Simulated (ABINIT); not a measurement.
# Beyond one shot: Cu2O (Cuprite), part 2 of 2

How far does self-consistency move the gap of Cu2O (Cuprite)?

ABINIT 10.8.3; LDA and many-body steps on it, plane waves. Known limits of the many-body steps: not at the basis limit; d shell near the gap, gap tends to lie low; coarse k mesh.

So far. Step 5 (evGW0, cycle 1): Against G0W0 in ABINIT (4×4×4 mesh, 128 bands, screening to 103.4 eV, Godby-Needs plasmon pole), the gap moves by +0.256 eV. This first cycle still uses the starting levels; it takes the full correction, at all points of the mesh, and its linearised value is 1.341 eV. Step 6 (evGW0, cycle 2): Against the cycle before, the gap moves by −0.149 eV.

The database entry behind the starting cell differs from later determinations by our own check (0.1 to 0.3 % short, probably kX units), so it need not match the best structure at ambient conditions.

In doubt: a PseudoDojo file used here is known to give poor structures and forces, which bears on pressures, cells, forces and phonons.

## 7. evGW0, cycle 3

Level of this step: evGW0 on LDA, plane waves, norm-conserving pseudopotentials (ABINIT).

File run.abi:

```
acell 3*1.0 Angstrom
rprim 
  4.260000000000 0.000000000000 0.000000000000
  0.000000000000 4.260000000000 0.000000000000
  0.000000000000 0.000000000000 4.260000000000
ntypat 2
znucl 29 8
natom 6
typat 1 1 1 1 2 2
xred 
  0.250000000000 0.250000000000 0.250000000000
  0.250000000000 0.750000000000 0.750000000000
  0.750000000000 0.750000000000 0.250000000000
  0.750000000000 0.250000000000 0.750000000000
  0.000000000000 0.000000000000 0.000000000000
  0.500000000000 0.500000000000 0.500000000000
pp_dirpath "pseudos"
pseudos "Cu.upf, O.upf"
ecut 38
ngkpt 4 4 4
nshiftk 1
shiftk 0 0 0
kptopt 1
chksymbreak 0
istwfk *1
occopt 1
irdwfk 1
optdriver 4
nband 128
gwcalctyp 10
ecutsigx 38
symsigma 1
nkptgw 10
kptgw 
  0.0000000000 0.0000000000 0.0000000000
  0.2500000000 0.0000000000 0.0000000000
  0.5000000000 0.0000000000 0.0000000000
  0.2500000000 0.2500000000 0.0000000000
  0.5000000000 0.2500000000 0.0000000000
  0.5000000000 0.5000000000 0.0000000000
  0.2500000000 0.2500000000 0.2500000000
  0.5000000000 0.2500000000 0.2500000000
  0.5000000000 0.5000000000 0.2500000000
  0.5000000000 0.5000000000 0.5000000000
bdgw 
  19 78
  19 78
  19 78
  19 78
  19 78
  19 78
  19 78
  19 78
  19 78
  19 78
ecuteps 3.8
irdscr 1
ppmodel 1
irdqps 1
indata_prefix "in"
outdata_prefix "out"
tmpdata_prefix "tmp"
```

Started as:

```
OMP_NUM_THREADS=1 mpirun -n 4 abinit run.abi > log
```

Numbers of over 12 decimals in the logs are rounded to 6 here.

The log of the run:

```text
.Version 10.8.3 of ABINIT. v10.8.2 released Aug 2026.

 Symmetries : space group Pn -3 m (#224); Bravais cP (primitive cubic)
[... echo of the input left out ...]
== DATASET  1 ==================================================================
-   mpi_nproc: 4, omp_nthreads: 1 (-1 if OMP is not activated)

--- !DatasetInfo
iteration_state: {dtset: 1, }
dimensions: {natom: 6, nkpt: 10, mband: 128, nsppol: 1, nspinor: 1, nspden: 1, mpw: 5904, }
cutoff_energies: {ecut:  38.0, pawecutdg:  -1.0, }
[...]
.  kptgw no:  3; Maximum DeltaE = (   0.012  -0.002) for band index: 55
[...]
.  kptgw no:  9; Maximum DeltaE = (   0.001  -0.003) for band index: 59
.  kptgw no: 10; Maximum DeltaE = (   0.010  -0.006) for band index: 57

== END DATASET(S) ==============================================================
================================================================================

 -outvars: echo values of variables after computation  --------
           etotal      0.0000000000E+00
            nband         128
             nkpt          10
          spgroup         224
 [... the other variables as echoed above ...]

 Calculation completed.
```

The job ended after 23 min (4 MPI ranks of Intel Xeon Platinum 8259CL at 2.50GHz (Skylake/Cascade Lake), shared host; peak memory 5.7 GiB; 1.6 h of CPU time).

Numbers from this step:

- quasiparticle gap on the mesh: 1.474 eV
- gap of the density functional on the mesh: 0.5080 eV
- k of the valence top: 0, 0, 0
- k of the conduction bottom: 0, 0, 0
- least direct quasiparticle gap on the computed points: 1.474 eV

Against the cycle before, the gap moves by +0.026 eV.

## 8. evGW0, cycle 4

run.abi is that of step 7.

The log of the run:

```text
.Version 10.8.3 of ABINIT. v10.8.2 released Aug 2026.

 Symmetries : space group Pn -3 m (#224); Bravais cP (primitive cubic)
[... echo of the input left out ...]
== DATASET  1 ==================================================================
-   mpi_nproc: 4, omp_nthreads: 1 (-1 if OMP is not activated)

--- !DatasetInfo
iteration_state: {dtset: 1, }
dimensions: {natom: 6, nkpt: 10, mband: 128, nsppol: 1, nspinor: 1, nspden: 1, mpw: 5904, }
cutoff_energies: {ecut:  38.0, pawecutdg:  -1.0, }
[...]
.  kptgw no:  3; Maximum DeltaE = (  -0.004  -0.021) for band index: 59
[...]
.  kptgw no:  9; Maximum DeltaE = (  -0.002  -0.003) for band index: 60
.  kptgw no: 10; Maximum DeltaE = (   0.013   0.016) for band index: 59

== END DATASET(S) ==============================================================
================================================================================

 -outvars: echo values of variables after computation  --------
           etotal      0.0000000000E+00
            nband         128
             nkpt          10
          spgroup         224
 [... the other variables as echoed above ...]

 Calculation completed.
```

The job ended after 25 min (4 MPI ranks; peak memory 5.7 GiB; 1.6 h of CPU time).

This step gave:

| Quantity | Value |
| --- | --- |
| quasiparticle gap on the mesh | 1.470 eV |
| gap of the density functional on the mesh | 0.5080 eV |
| k of the valence top | 0, 0, 0 |
| k of the conduction bottom | 0, 0, 0 |
| least direct quasiparticle gap on the computed points | 1.470 eV |

Against the cycle before, the gap moves by −0.004 eV.

## 9. The runs together

Times are wall times on 4 MPI ranks of Intel Xeon Platinum 8259CL at 2.50GHz (Skylake/Cascade Lake), shared host, good to a factor of about two. A run's time includes the screening step that it read.

```tsv
run	mesh	bands	screening cutoff (eV)	DFT gap (eV)	gap on the mesh (eV)	direct (eV)	ε∞ used	time
G0W0	4×4×4	128	103.4	0.508	1.341	1.341	11.43	4 min
evGW0, cycle 1	4×4×4	128	103.4	0.508	1.597	1.597	11.43	30 min
evGW0, cycle 2	4×4×4	128	103.4	0.508	1.448	1.448	11.43	28 min
evGW0, cycle 3	4×4×4	128	103.4	0.508	1.474	1.474	11.43	27 min
evGW0, cycle 4	4×4×4	128	103.4	0.508	1.470	1.470	11.43	28 min
```

## 10. Summary of results

```json
{
  "G0W0": "1.341 eV",
  "evGW0, cycle 1": "1.597 eV",
  "evGW0, cycle 2": "1.448 eV",
  "evGW0, cycle 3": "1.474 eV",
  "evGW0, cycle 4": "1.470 eV",
  "known limits": "not at the basis limit; d shell near the gap, gap tends to lie low; coarse k mesh"
}
```

What this shows: Only the bands that the input lists are updated; the others, empty or deep, keep the functional's energies or take a rigid shift. evGW0 ends at 1.47 eV, +0.13 eV from G0W0, after 4 cycles that took 1.6 h beside the first screening; the last moved the gap by 0.004 eV. The first cycle of evGW0 takes the full correction, without the factor Z, so it overshoots the one-shot value. Bands and cutoff are finite, so the gap is not at the basis limit. The miss can reach some tenths of an eV and take either sign; the mesh is an error of its own. The 4×4×4 mesh is coarse for this cell, which bears on the long-range parts of exchange and screening. A d shell, filled or nearly so, lies near the gap. One-shot GW converges very slowly in bands there, not always from below, and on a semilocal start the gap tends to come out low; starts rich in exact exchange can overshoot instead.

[Paths, hosts, dates, memory and timing lines, banners, echoed tables and standing remarks are left out of the program output.]

[Logs are printed without paths, hosts, clocks, repeated set-up lines and the standing remarks that a program may print on its own settings, such as how far it seeks lower states.]

[Runs of the session that timed out or met a known fault of the program may be left out.]

[Hosts, paths, dates, database ids (printed as entryN), source tags and the programs' standing remarks are cut or masked in the printed files.]

[G0W0 gaps are taken among the corrected bands and points alone; a level outside them can change the order at an edge.]

[Where the unnamed code stands beside ABINIT at settings called matched, ABINIT's density can come from a denser mesh and the files from another edition; pairs whose starting gaps differed by over 0.03 eV were left out, so agreement reads better than it is.]
